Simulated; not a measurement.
**ZnS (F-43m): Y_Zn, q = −1**

Wanted: the geometry of Y_Zn at charge −1 in ZnS (F-43m), and the states that it brings. We take a cell of 54 host atoms with 1 Zn taken out and 1 Y put in.

Main program and level: unnamed code; plane-wave PAW DFT, r2SCAN; relaxation and single points of a defect supercell at fixed charge in a uniform background.

## 1. Starting point

The cell holds 54 atoms: 26 Zn, 27 S and 1 Y. Cell: a = 11.435 Å, b = 11.435 Å, c = 11.435 Å, α = 60.0°, β = 60.0°, γ = 60.0°. It derives from ZnS (space group F-43m). Nearest the centre at fractional (0.667, 0.333, 0.667): Y47 at 0.00 Å, S22 at 2.33 Å, S40 at 2.33 Å, S24 at 2.33 Å, S28 at 2.33 Å, Zn43 at 3.81 Å, Zn35 at 3.81 Å, Zn11 at 3.81 Å. The cell carries charge −1.

Structure file:

```xyz
54
Lattice="0.0000 8.0855 8.0855 8.0855 0.0000 8.0855 8.0855 8.0855 0.0000" Properties=species:S:1:pos:R:3 pbc="T T T"
Zn    0.0000    0.0000    0.0000
S     4.0427    4.0427    4.0427
Zn    2.6952    2.6952    0.0000
S     6.7379    6.7379    4.0427
Zn    5.3903    5.3903    0.0000
S     9.4331    9.4331    4.0427
Zn    2.6952    0.0000    2.6952
S     6.7379    4.0427    6.7379
Zn    5.3903    2.6952    2.6952
S     9.4331    6.7379    6.7379
Zn    8.0855    5.3903    2.6952
S    12.1282    9.4331    6.7379
Zn    5.3903    0.0000    5.3903
S     9.4331    4.0427    9.4331
Zn    8.0855    2.6952    5.3903
S    12.1282    6.7379    9.4331
Zn   10.7806    5.3903    5.3903
S    14.8234    9.4331    9.4331
Zn    0.0000    2.6952    2.6952
S     4.0427    6.7379    6.7379
Zn    2.6952    5.3903    2.6952
S     6.7379    9.4331    6.7379
Zn    5.3903    8.0855    2.6952
S     9.4331   12.1282    6.7379
Zn    2.6952    2.6952    5.3903
S     6.7379    6.7379    9.4331
Zn    5.3903    5.3903    5.3903
S     9.4331    9.4331    9.4331
Zn    8.0855    8.0855    5.3903
S    12.1282   12.1282    9.4331
Zn    5.3903    2.6952    8.0855
S     9.4331    6.7379   12.1282
Zn    8.0855    5.3903    8.0855
S    12.1282    9.4331   12.1282
Zn   10.7806    8.0855    8.0855
S    14.8234   12.1282   12.1282
Zn    0.0000    5.3903    5.3903
S     4.0427    9.4331    9.4331
Zn    2.6952    8.0855    5.3903
S     6.7379   12.1282    9.4331
Zn    5.3903   10.7806    5.3903
S     9.4331   14.8234    9.4331
Zn    2.6952    5.3903    8.0855
S     6.7379    9.4331   12.1282
Zn    5.3903    8.0855    8.0855
S     9.4331   12.1282   12.1282
Y     8.0855   10.7806    8.0855
S    12.1282   14.8234   12.1282
Zn    5.3903    5.3903   10.7806
S     9.4331    9.4331   14.8234
Zn    8.0855    8.0855   10.7806
S    12.1282   12.1282   14.8234
Zn   10.7806   10.7806   10.7806
S    14.8234   14.8234   14.8234
```

Screening for the image-charge correction: ε∞ = 6.09, ε0 = 9.21, computed on the host (DFPT, PBEsol, on the r2SCAN cell), and a cell off the functional's own equilibrium shifts the ionic part.

The cell's shortest repeat is 11.4 Å.

The run is spin-polarised, with the moment locked to 2 μB.

## 2. Geometry, r2SCAN

Each atom starts 0.05 Å or so off its site in a random direction: a symmetric start keeps its symmetry, and would miss off-centre moves and Jahn–Teller distortions. Forces are taken at one point at (¼, ¼, ¼). The cell holds 1 electron more than the neutral one, with a uniform background that keeps it neutral on the whole. The moment is locked at 2 μB to get this spin state; other moments, where tried, are runs of their own.

Contents of qm1_M2.relax/input.yaml:

```yaml
crystal:
  lattice:
    - [0.0, 2.69516123, 2.69516123]
    - [2.69516123, 0.0, 2.69516123]
    - [2.69516123, 2.69516123, 0.0]
  atoms:
    - { symbol: Zn, position: [0.0, 0.0, 0.0] }
    - { symbol: S, position: [0.75, 0.75, 0.75] }
  supercell: [3, 3, 3]
  defects: [{ substitution: { at: 46, symbol: "Y" } }]
total_charge: -1
basis:
  ecutwfc: 500
  xc_grid: 2
hamiltonian:
  xc: r2scan
  pseudopotentials: { kind: paw, paw: { folder: soft_1 } }
kpoints:
  mp_grid: { grid: [1, 1, 1], shift: [0.25, 0.25, 0.25] }
magnetization:
  spin_polarized: true
  initial_magnetization: 2
  spin_locking: { lock_magnetization: hard }
scf:
  occupations: { method: fixed }
  max_iter: 60
output:
  forces: true
  charged_corrections: { epsilon: 6.09, static_epsilon: 9.21 }
relax:
  f_tol: 0.02
  max_steps: 80
  random_displacement: { amplitude: 0.05, seed: 7795 }
checkpoint:
  write: "../qm1_M2.relax.run"
  compress: false
  write_wavefunctions: true
  write_every: 100000
```

Run with:

```console
dft run input.yaml --threads 4 --pin off --max-ram 15073MiB --backend cpu --events-out ev --progress --plain --runs-dir out
```

Numbers of over 12 decimals in the logs are rounded to 6 here.

Output:

```text
[... repeated set-up lines and file paths are left out, and long positions are rounded to six places ...]
Warning: This run holds its total moment fixed (magnetization.spin_locking.lock_magnetization: hard) and mixes its density by anderson or broyden (scf.mixing.algorithm, typed or taken by auto). [...]
Engine: dft, x86_64-unknown-linux-gnu
Pseudopotentials: kind: paw
Pseudopotential: Zn, paw, valence charge 12, recommended cutoff 500 eV (meta_gga), soft_1/Zn.paw
Pseudopotential: S, paw, valence charge 6, recommended cutoff 500 eV (meta_gga), soft_1/S.paw
Pseudopotential: Y, paw, valence charge 11, recommended cutoff 500 eV (meta_gga), soft_1/Y.paw
Functional definition: r2SCAN
  parameter k0 = 0.174
  parameter k1 = 0.065
  parameter a1 = 4.9479
  exchange = r2scan_x(k0 = k0, k1 = k1, a1 = a1)
  correlation = r2scan_c
Crystal: 54 atoms, lattice volume = 1057.178 Å³
Basis set: ecut = 500 eV, 26813 PW (Γ), exchange–correlation on 180×180×180 points (8 copies of the dense FFT grid, shifted against one another)
Bands: 298, of which v1, the nominal top of the filled ones, is band 243 counted from 1 (242 counted from 0)
Symmetry: 1 space group operations
k-points: 1
Non-local potential: Zn, projectors of the file, l = 0: 2, l = 1: 2, l = 2: 3, l = 3: 1
Non-local potential: S, projectors of the file, l = 0: 2, l = 1: 2, l = 2: 1
Non-local potential: Y, projectors of the file, l = 0: 3, l = 1: 2, l = 2: 2, l = 3: 1
PAW form: soft (Blöchl's): semilocal exchange-correlation on the pseudo side does not see the compensation charge
PAW frozen core: Zn, regenerated for the run's functional (the file was generated under x = pbe(κ = 0.804, μ = 0.219515), c = pbe(β = 0.066725))
PAW frozen core: S, regenerated for the run's functional (the file was generated under x = pbe(κ = 0.804, μ = 0.219515), c = pbe(β = 0.066725))
PAW frozen core: Y, regenerated for the run's functional (the file was generated under x = pbe(κ = 0.804, μ = 0.219515), c = pbe(β = 0.066725))
PAW one-centre angular grid: Zn, 590 points (default); XC on 160 Gauss nodes
PAW one-centre angular grid: S, 302 points (default); XC on 160 Gauss nodes
PAW one-centre angular grid: Y, 590 points (default); XC on 160 Gauss nodes
Initial density: superposition of atomic densities (chi_scale 0.1, normalization cell, long waves kept (reshape's long-wave potential 0.08 eV rms))
Starting moments: Σ|m| = 2 μB on 54 of 54 sites
Initial wavefunctions: pseudopotential atomic-orbital guess
Functional: x = r2scan, c = r2scan; τ floored in thin density (d = 2e-4 eV/Å³)
SCF iter   1: F=—  HF=-114828.189564 eV  |F-HF|=—  |Δ(HF+E_count)|=         —  Δρ=2.52e-2 (↑2.52e-2 ↓2.48e-2)  dr2=3.94e1  dr2_τ=3.42e-1  dr2_m=3.12e-1  M=2.000 μB ∫|m|=2.060 μB  β_m=1.20  ethr=3.10e-3  ⟨swp⟩=5.0  Hψ=2172  notcnv=0  defer=100
preconditioner: auto → Resta (q_TF=auto, 2.397 Å⁻¹)  ε∞=5.7  [insulator: Δε(μ)=0.906 eV  Ē_g=11.488 eV  n_scr=258 (ndim 8)  ℏωp=25.0 eV  f_vac=0.000  ε∞_Penn≈5.7]
spin=Collinear: Resta preconditioning applied to the charge; magnetization (m = ρ↑ − ρ↓) channel mixes plain (no charge-response kernel on spin).
SCF iter   2: F=—  HF=-114824.361526 eV  |F-HF|=—  |Δ(HF+E_count)|=    3.83e0  Δρ=1.57e-2 (↑1.55e-2 ↓1.57e-2)  dr2=1.59e1  dr2_τ=3.96e-2  dr2_m=1.32e-2  M=2.000 μB ∫|m|=2.168 μB  β_m=1.20  ethr=3.10e-3  ⟨swp⟩=3.5  Hψ=1157  notcnv=0  defer=101  κ⁻¹=1.0e0(r=1)
SCF iter   3: F=—  HF=-114822.950872 eV  |F-HF|=—  |Δ(HF+E_count)|=    1.41e0  Δρ=7.12e-3 (↑7.12e-3 ↓6.20e-3)  dr2=1.58e0  dr2_τ=1.86e-2  dr2_m=9.93e-2  M=2.000 μB ∫|m|=2.181 μB  β_m=1.20  ethr=3.10e-3  ⟨swp⟩=4.0  Hψ=1661  notcnv=0  defer=101  κ⁻¹=4.9e-2(r=2)
SCF iter   4: F=—  HF=-114823.200024 eV  |F-HF|=—  |Δ(HF+E_count)|=   2.49e-1  Δρ=4.95e-3 (↑4.95e-3 ↓4.87e-3)  dr2=9.98e-1  dr2_τ=1.99e-3  dr2_m=1.07e-3  M=2.000 μB ∫|m|=2.084 μB  β_m=1.20  ethr=3.25e-4  ⟨swp⟩=4.0  Hψ=1398  notcnv=0  defer=105  κ⁻¹=7.4e-3(r=3)
SCF iter   5: F=—  HF=-114823.196520 eV  |F-HF|=—  |Δ(HF+E_count)|=   3.50e-3  Δρ=2.44e-3 (↑2.29e-3 ↓2.44e-3)  dr2=2.08e-1  dr2_τ=1.67e-3  dr2_m=2.27e-3  M=2.000 μB ∫|m|=2.109 μB  β_m=1.20  ethr=2.05e-4  ⟨swp⟩=3.5  Hψ=990  notcnv=0  defer=106  κ⁻¹=4.1e-3(r=4)
SCF iter   6: F=—  HF=-114823.229514 eV  |F-HF|=—  |Δ(HF+E_count)|=   3.30e-2  Δρ=9.82e-4 (↑9.82e-4 ↓9.68e-4)  dr2=3.42e-2  dr2_τ=2.58e-4  dr2_m=6.77e-4  M=2.000 μB ∫|m|=2.118 μB  β_m=1.20  ethr=4.27e-5  ⟨swp⟩=2.5  Hψ=1065  notcnv=0  defer=106  κ⁻¹=5.3e-4(r=5)
SCF iter   7: F=—  HF=-114823.232645 eV  |F-HF|=—  |Δ(HF+E_count)|=   3.13e-3  Δρ=6.45e-4 (↑6.45e-4 ↓6.17e-4)  dr2=1.30e-2  dr2_τ=6.30e-5  dr2_m=7.09e-5  M=2.000 μB ∫|m|=2.107 μB  β_m=1.20  ethr=7.03e-6  ⟨swp⟩=3.5  Hψ=991  notcnv=0  defer=106  κ⁻¹=2.0e-4(r=6)
SCF iter   8: F=—  HF=-114823.235554 eV  |F-HF|=—  |Δ(HF+E_count)|=   2.91e-3  Δρ=2.23e-4 (↑2.10e-4 ↓2.23e-4)  dr2=1.77e-3  dr2_τ=2.22e-5  dr2_m=5.57e-5  M=2.000 μB ∫|m|=2.105 μB  β_m=1.20  ethr=2.68e-6  ⟨swp⟩=2.5  Hψ=987  notcnv=0  defer=106  κ⁻¹=3.7e-5(r=7)
SCF iter   9: F=—  HF=-114823.236739 eV  |F-HF|=—  |Δ(HF+E_count)|=   1.19e-3  Δρ=1.24e-4 (↑1.23e-4 ↓1.24e-4)  dr2=4.74e-4  dr2_τ=3.28e-6  dr2_m=4.33e-6  M=2.000 μB ∫|m|=2.108 μB  β_m=1.20  ethr=3.65e-7  ⟨swp⟩=2.5  Hψ=1086  notcnv=0  defer=106  κ⁻¹=7.9e-6(r=8)
SCF iter  10: F=—  HF=-114823.236878 eV  |F-HF|=—  |Δ(HF+E_count)|=   1.40e-4  Δρ=7.61e-5 (↑7.61e-5 ↓7.37e-5)  dr2=1.96e-4  dr2_τ=1.01e-6  dr2_m=1.04e-6  M=2.000 μB ∫|m|=2.108 μB  β_m=1.20  ethr=9.75e-8  ⟨swp⟩=2.0  Hψ=939  notcnv=0  defer=106  κ⁻¹=3.5e-6(r=8)
SCF iter  11: F=—  HF=-114823.236982 eV  |F-HF|=—  |Δ(HF+E_count)|=   1.04e-4  Δρ=3.08e-5 (↑2.43e-5 ↓3.08e-5)  dr2=3.34e-5  dr2_τ=4.21e-7  dr2_m=1.23e-6  M=2.000 μB ∫|m|=2.107 μB  β_m=1.20  ethr=4.03e-8  ⟨swp⟩=2.0  Hψ=982  notcnv=0  defer=106  κ⁻¹=2.3e-5(r=8)
SCF iter  12: F=—  HF=-114823.236986 eV  |F-HF|=—  |Δ(HF+E_count)|=   4.06e-6  Δρ=1.98e-5 (↑1.98e-5 ↓1.81e-5)  dr2=1.35e-5  dr2_τ=9.78e-8  dr2_m=2.13e-7  M=2.000 μB ∫|m|=2.107 μB  β_m=1.20  ethr=2.06e-9  ⟨swp⟩=4.5  Hψ=1856  notcnv=0  κ⁻¹=7.3e-6(r=8)
SCF iter  13: F=—  HF=-114823.236987 eV  |F-HF|=—  |Δ(HF+E_count)|=   6.86e-7  Δρ=1.16e-5 (↑1.16e-5 ↓1.05e-5)  dr2=4.51e-6  dr2_τ=2.20e-8  dr2_m=7.25e-8  M=2.000 μB ∫|m|=2.107 μB  β_m=1.20  ethr=2.06e-9  ⟨swp⟩=3.5  Hψ=1637  notcnv=0  κ⁻¹=1.0e-5(r=8)
SCF iter  14: F=-114823.236986 eV  HF=-114823.236986 eV  |F-HF|=6.28e-7  |Δ(HF+E_count)|=   6.42e-7  Δρ=9.55e-6 (↑9.55e-6 ↓6.22e-6)  dr2=3.00e-6  dr2_τ=8.27e-9  dr2_m=3.85e-8  M=2.000 μB ∫|m|=2.107 μB  ethr=9.28e-10  ⟨swp⟩=3.5  Hψ=1577  notcnv=0
SCF 1 converged in 14 iterations: F = -114823.236986 eV  dr2 = 3.00e-6
[...]
SCF iter   4: F=—  HF=-114825.873350 eV  |F-HF|=—  |Δ(HF+E_count)|=   3.26e-5  Δρ=1.88e-5 (↑1.66e-5 ↓1.88e-5)  dr2=1.50e-5  dr2_τ=7.46e-8  dr2_m=2.20e-7  M=2.000 μB ∫|m|=2.103 μB  β_m=1.20  ethr=3.82e-8  ⟨swp⟩=2.0  Hψ=985  notcnv=0  defer=97  κ⁻¹=1.2e-3(r=3)
SCF iter   5: F=—  HF=-114825.874024 eV  |F-HF|=—  |Δ(HF+E_count)|=   6.74e-4  Δρ=1.15e-5 (↑1.15e-5 ↓1.13e-5)  dr2=7.02e-6  dr2_τ=2.16e-8  dr2_m=3.89e-8  M=2.000 μB ∫|m|=2.103 μB  β_m=1.20  ethr=3.09e-9  ⟨swp⟩=2.0  Hψ=945  notcnv=0  defer=97  κ⁻¹=9.5e-4(r=4)
SCF iter   6: F=—  HF=-114825.874025 eV  |F-HF|=—  |Δ(HF+E_count)|=   7.76e-7  Δρ=3.96e-6 (↑3.96e-6 ↓3.92e-6)  dr2=7.19e-7  dr2_τ=7.75e-9  dr2_m=3.92e-8  M=2.000 μB ∫|m|=2.103 μB  β_m=1.20  ethr=1.44e-9  ⟨swp⟩=2.0  Hψ=985  notcnv=0  defer=97  κ⁻¹=2.3e-4(r=5)
SCF iter   7: F=—  HF=-114825.874025 eV  |F-HF|=—  |Δ(HF+E_count)|=   3.47e-7  Δρ=2.99e-6 (↑2.99e-6 ↓2.64e-6)  dr2=3.18e-7  dr2_τ=1.92e-9  dr2_m=5.50e-9  M=2.000 μB ∫|m|=2.103 μB  β_m=1.20  ethr=1.48e-10  ⟨swp⟩=2.5  Hψ=987  notcnv=0  defer=97  κ⁻¹=4.5e-5(r=6)
SCF iter   8: F=—  HF=-114825.874025 eV  |F-HF|=—  |Δ(HF+E_count)|=   7.74e-8  Δρ=2.00e-6 (↑2.00e-6 ↓1.94e-6)  dr2=1.65e-7  dr2_τ=8.10e-10  dr2_m=7.82e-10  M=2.000 μB ∫|m|=2.103 μB  β_m=1.20  ethr=6.55e-11  ⟨swp⟩=2.0  Hψ=981  notcnv=0  defer=97  κ⁻¹=1.4e-5(r=7)
SCF iter   9: F=-114825.874025 eV  HF=-114825.874025 eV  |F-HF|=2.02e-9  |Δ(HF+E_count)|=   4.48e-8  Δρ=8.16e-7 (↑7.95e-7 ↓8.16e-7)  dr2=3.23e-8  dr2_τ=1.55e-10  dr2_m=2.79e-10  M=2.000 μB ∫|m|=2.103 μB  ethr=2.06e-11  ⟨swp⟩=4.5  Hψ=1738  notcnv=0
SCF 10 converged in 9 iterations: F = -114825.874025 eV  dr2 = 3.23e-8
relax step  10: F+E_penalty+E_count = -114825.87402531 eV  Δ(F+E_penalty+E_count) = -5.353e-4 eV  max|allowed force component| = 1.239e-2 eV/Å  Δτ_max = 0.0079 Å  (9 SCF iters, accepted)
NSCF: frozen V_eff on 1 k-points
the band table was solved once a step of the walk had ended and its energy, with any forces and stress, was formed, with the checks that follow a solve (2608 applications of the Hamiltonian). They found nothing against the state; [...]
iter 1 solved again at ethr=6.65e-12 eV; its pass at ethr=3.10e-3 eV (dr2=3.23e-8 eV) is discarded
SCF iter   1: F=—  HF=-114825.874025 eV  |F-HF|=—  |Δ(HF+E_count)|=         —  Δρ=8.16e-7 (↑7.95e-7 ↓8.16e-7)  dr2=3.23e-8  dr2_τ=1.55e-10  dr2_m=2.79e-10  M=2.000 μB ∫|m|=2.103 μB  β_m=1.20  ethr=6.65e-12  ⟨swp⟩=1.0  Hψ=1656  notcnv=0
SCF iter   2: F=-114825.874025 eV  HF=-114825.874025 eV  |F-HF|=1.69e-9  |Δ(HF+E_count)|=   3.75e-9  Δρ=6.26e-7 (↑6.26e-7 ↓6.16e-7)  dr2=2.14e-8  dr2_τ=6.92e-11  dr2_m=1.37e-11  M=2.000 μB ∫|m|=2.103 μB  ethr=6.64e-12  ⟨swp⟩=2.5  Hψ=1092  notcnv=0
SCF 11 converged in 2 iterations: F = -114825.874025 eV  dr2 = 2.14e-8
NSCF: frozen V_eff on 1 k-points
the band table was solved once a step of the walk had ended and its energy, with any forces and stress, was formed, with the checks that follow a solve (1817 applications of the Hamiltonian). They found nothing against the state; [...]
SCF converged after 2 iterations
Stability not checked: this state was not tested for a lower state beside it, because the mixer in use, unlike msr1, does not test its closes by its own steps (another_mixer; see scf.mixing.algorithm and scf.lower_state_search)
Magnetization: 2.0000 μB (244.0000 up, 242.0000 down)
Absolute magnetization: 2.1264 μB (∫|ρ↑−ρ↓|, with the PAW one-centre terms)
Spin contamination: 0.0035 ħ² per cell (⟨S²⟩ above its minimum at these occupations)
Per-site moments (μB) at R_I (Å): [(0.00755821, 0.959635), (0.00828364, 0.950724), (0.00793616, 0.960009), [... 51 left out ...]
Free energy (F): -114825.874025 eV
Harris-Foulkes:  -114825.874025 eV  (|F-HF|=1.69e-9)
Internal energy: -114825.874025 eV  (E = F + TS)
E sigma→0 (E₀):  -114825.874025 eV
Fermi energy:    8.960211 (↑ 8.997818, ↓ 5.713558) eV
--- Per-component energies (eV) ---
  E_band       = -93.234852
  E_kinetic    = 7008.190047
  E_local      = -59801.468519  (includes V_loc(G=0)·N_el)
  E_nonlocal   = 22447.061705
  E_hartree    = 22854.009847
  E_xc         = -4278.308547
  E_vxc        = -3996.880748  (∫ρ·V_xc dr)
  E_paw        = -69318.316155  (= ΣΔE_a)
  E_vpaw       = -11653.656498  (= ΣTr[D̂ρ^β])
  E_aug_tail   = 0.001835  (compensation charges beyond the density's cutoff)
  E_vtau       = 195.497910  (kinetic-family band-sum trace: ∫τ·v_τ [+ j·A + Jᵃ·Aᵃ] dr)
  E_ewald      = -33729.178545
  E_core_change = -7.865692  (= ΣΔE_core)
  E_smearing   = -0.000000  (= −TS)
  E_closure    = 0.000000  (closes the sum)
  E_deformation_potential = -12.196248  (in the stress; not in F)
  Σ components = -114825.874025   (vs F -114825.874025, Δ=0.00e0)
--- Forces (eV/Å), atoms counted from 1 ---
  atom   1  Zn     0.00287138     0.00390348     0.00046703
  atom   2  S      0.00233680    -0.00646188     0.00798104
  [... 8 atoms left out ...]
  atom  11  Zn    -0.00233726     0.00321546    -0.00266931
  [... 10 atoms left out ...]
  atom  22  S     -0.00374570     0.00559818     0.01239999
  [... 1 atom left out ...]
  atom  24  S      0.00260181     0.00869638     0.00825278
  atom  25  Zn     0.00506766    -0.00455750    -0.00162365
  [... 2 atoms left out ...]
  atom  28  S      0.00353810    -0.00614853    -0.00096793
  [... 6 atoms left out ...]
  atom  35  Zn    -0.00243107     0.00531375    -0.00279676
  [... 4 atoms left out ...]
  atom  40  S     -0.00271880     0.00070732    -0.01058683
  [... 2 atoms left out ...]
  atom  43  Zn    -0.00897108    -0.00358976    -0.00345988
  [... 3 atoms left out ...]
  atom  47  Y     -0.00275009    -0.00483670     0.00249356
  [... 5 atoms left out ...]
  atom  53  Zn    -0.00023531     0.00136126     0.00281503
  [... 1 atom left out ...]
  max |Σ_I F_I| component: 5.13e-4 eV/Å
--- Charged-cell corrections in eV (Makov–Payne, q = -1.000 e, ε = 9.210) ---
  F (periodic)     = -114825.874025  (uncorrected; the corrections below are reported, never added to it)
  E_corr1          = +0.221642  (monopole, q²α_M/2εL)
  F Makov-Payne    = -114825.652383  (F + E_corr1; no measured alignment; for a localised charge, not one spread in a band: unchecked)
  no potential alignment in this run, which stands beside a crystal: run the host's input off dft write-host-input, and read the two finished runs by dft place-levels (neither reads a slab, a wire or a sheet, whose cell leaves a vacuum)
--- Band table (eV) ---
  k-point 0 ↑: bands = ["-36.4434", "-16.0235", "-15.9891", "-15.9543", [... 290 left out ...] "12.8913", "12.9772", "13.0133", "13.0583"]
  k-point 0 ↓: bands = ["-36.2153", "-15.9195", "-15.6306", "-15.4894", [... 290 left out ...] "12.9680", "13.0398", "13.0560", "13.1162"]
--- Relaxed structure (10 steps of the walk, 9 accepted, 0 SCFs on fresh bases) ---
  F+E_penalty+E_count = -114825.87402531 eV   max|allowed force component| = 1.239e-2 eV/Å
  atoms:
    - { symbol: Zn, position: [0.001797, 0.001608, -0.001779] }
    - { symbol: S, position: [0.245669, 0.250199, 0.255461] }
    [... 8 atoms left out ...]
    - { symbol: Zn, position: [-0.001427, 0.336520, 0.663739] }
    [... 10 atoms left out ...]
    - { symbol: S, position: [0.568987, 0.235106, 0.568833] }
    [... 1 atom left out ...]
    - { symbol: S, position: [0.566433, 0.232557, 0.971783] }
    - { symbol: Zn, position: [0.322247, 0.338628, 0.007554] }
    [... 2 atoms left out ...]
    - { symbol: S, position: [0.588186, 0.584486, 0.578727] }
    [... 6 atoms left out ...]
    - { symbol: Zn, position: [0.340649, 0.665808, 0.661857] }
    [... 4 atoms left out ...]
    - { symbol: S, position: [0.919026, 0.254185, 0.578436] }
    [... 2 atoms left out ...]
    - { symbol: Zn, position: [0.670333, 0.336606, 0.007160] }
    [... 3 atoms left out ...]
    - { symbol: Y, position: [0.638159, 0.303468, 0.702499] }
    [... 5 atoms left out ...]
    - { symbol: Zn, position: [0.670295, 0.664606, 0.663693] }
    [... 1 atom left out ...]
```

Wall time 13 min (4 threads of Intel Xeon Platinum 8259CL at 2.50GHz (Skylake/Cascade Lake), shared host); peak memory 5 GiB.

The steps of the relaxation:

```
step  energy less that of the first step (eV)  largest force component (eV/Å)
   1                                   0.0000                          3.1334
   2                                  -2.1657                          0.8239
   3                                  -2.5324                          0.2246
   4                                  -2.5561                          0.1285
   5                                  -2.5926                          0.1903
   6                                  -2.6196                          0.2246
   7                                  -2.6219                          0.3451
   8                                  -2.6081                          0.3931
   9                                  -2.6365                          0.0268
  10                                  -2.6370                          0.0124
```

Relaxation step 8 was tried and not accepted.

The atoms that moved most (Å, from the sites as typed, ahead of the random displacement, the mean shift of all atoms taken out):

```
atom      dx      dy      dz  length
 S24   0.305   0.304  -0.280   0.513
 Y47   0.048   0.054  -0.474   0.479
 S22  -0.237  -0.238  -0.238   0.412
Zn43   0.085   0.082   0.054   0.130
Zn37  -0.035   0.104  -0.049   0.120
Zn25   0.104  -0.034  -0.049   0.120
Zn41  -0.099   0.019  -0.052   0.113
Zn29   0.018  -0.097  -0.053   0.112
```

The largest force component ends at 0.0124 eV/Å, within the tolerance of 0.02 eV/Å. The energy fell by 2.64 eV, counted from the randomly displaced start.

Neighbours of Y47 at the end:

| atom | distance (Å) |
| --- | --- |
| S24 | 2.541 |
| S22 | 2.568 |
| S40 | 2.660 |
| S28 | 2.661 |
| Zn37 | 3.563 |
| Zn25 | 3.568 |
| Zn41 | 3.640 |
| Zn29 | 3.644 |

[end of part 1 of 2]

[Logs are printed without paths, hosts, clocks, repeated set-up lines and the standing remarks that a program may print on its own settings, such as how far it seeks lower states.]

[Hosts, paths, dates, database ids (printed as entryN), source tags and the programs' standing remarks are cut or masked in the printed files.]

[A defect's name tells the site on which it was built; relaxed atoms can leave that site.]

[For some hosts the program warned that the k-mesh of the response run may be too coarse for force constants and the static dielectric constant; such warnings are not shown here.]
